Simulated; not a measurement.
## CdS (Greenockite, P6_3mc): ε∞ along the axis against strain, fitted and tested on a withheld row

The database entry behind the starting cell differs from later determinations by our own check (about 0.35 % long), so it need not match the best structure at ambient conditions.

System: CdS (Greenockite, P6_3mc), 2 S and 2 Cd in the cell. From the study “CdS (Greenockite, P6_3mc) under uniaxial strain along c”.

Method: DFT LDA, scalar-relativistic, plane waves, PAW; PAW set soft_1. Settings shared by all rows: cutoff 420 eV. The PAW files were made for PBE; the program adapts parts of them to the functional of the run, but their partial waves stay those of PBE, an approximation that was not tested in this session. Only the zone centre was solved, so an instability at another wavevector cannot show here.

Stress is positive in compression; energies are extrapolated to zero smearing, and E0 is that at rest; the edges not held and the atoms are relaxed in each cell.

Results; the value marked ? is withheld:

```
strain (%)  ε∞ along the axis
        -4             6.3413
        -3             6.3648
        -2             6.3993
        -1             6.4445
         0                  ?
         1             6.5635
         2             6.6368
         3             6.7190
         4             6.8097
```

**Question.** Fit the rows given and predict the ε∞ along the axis at strain = 0 %.

**Law.** No simple law fixes how ε∞ follows the strain; it is smooth while the state stays the same, so a cubic is fitted. In symbols, ε∞ = c0 + c1 x + c2 x² + c3 x³, x in %.

**Fit.** Least squares on 8 rows gives c0 = 6.49908, c1 = 0.059634, c2 = 0.0047707 and c3 = -6.7593e-5.

```csv
strain (%),computed,fit,computed − fit
-4,6.3413,6.34120,0.00010
-3,6.3648,6.36494,-0.00014
-2,6.3993,6.39944,-0.00014
-1,6.4445,6.44428,0.00022
1,6.5635,6.56342,0.00008
2,6.6368,6.63689,-0.00009
3,6.7190,6.71909,-0.00009
4,6.8097,6.80962,0.00008
```

At zero strain ε∞ changes by 0.918 % for each percent of strain.

**Prediction.** At strain = 0 % the law predicts 6.49908. The computed value is 6.4991, within one unit of its last digit of the prediction. The row lies between fitted rows, so this is an interpolation. The miss is of the size of the rounding of the printed values.

Wall times in the study that this comes from, which may hold more runs than are used here (LDA, CdS, 4 atoms, cutoff 420 eV), all on 8 threads of Arm Neoverse N1, shared host:

| run | k-mesh | runs | wall time |
| --- | --- | --- | --- |
| cell relaxation | 9×9×4 | 1 | 14 s |
| cell relaxation | 15×15×8 | 9 | 19 s to 1.7 min each |
| DFPT phonons | 15×15×8 | 9 | 6 to 10 min each |

[Logs are printed without paths, hosts, clocks, repeated set-up lines and the standing remarks that a program may print on its own settings, such as how far it seeks lower states.]

[Hosts, paths, dates, database ids (printed as entryN), source tags and the programs' standing remarks are cut or masked in the printed files.]
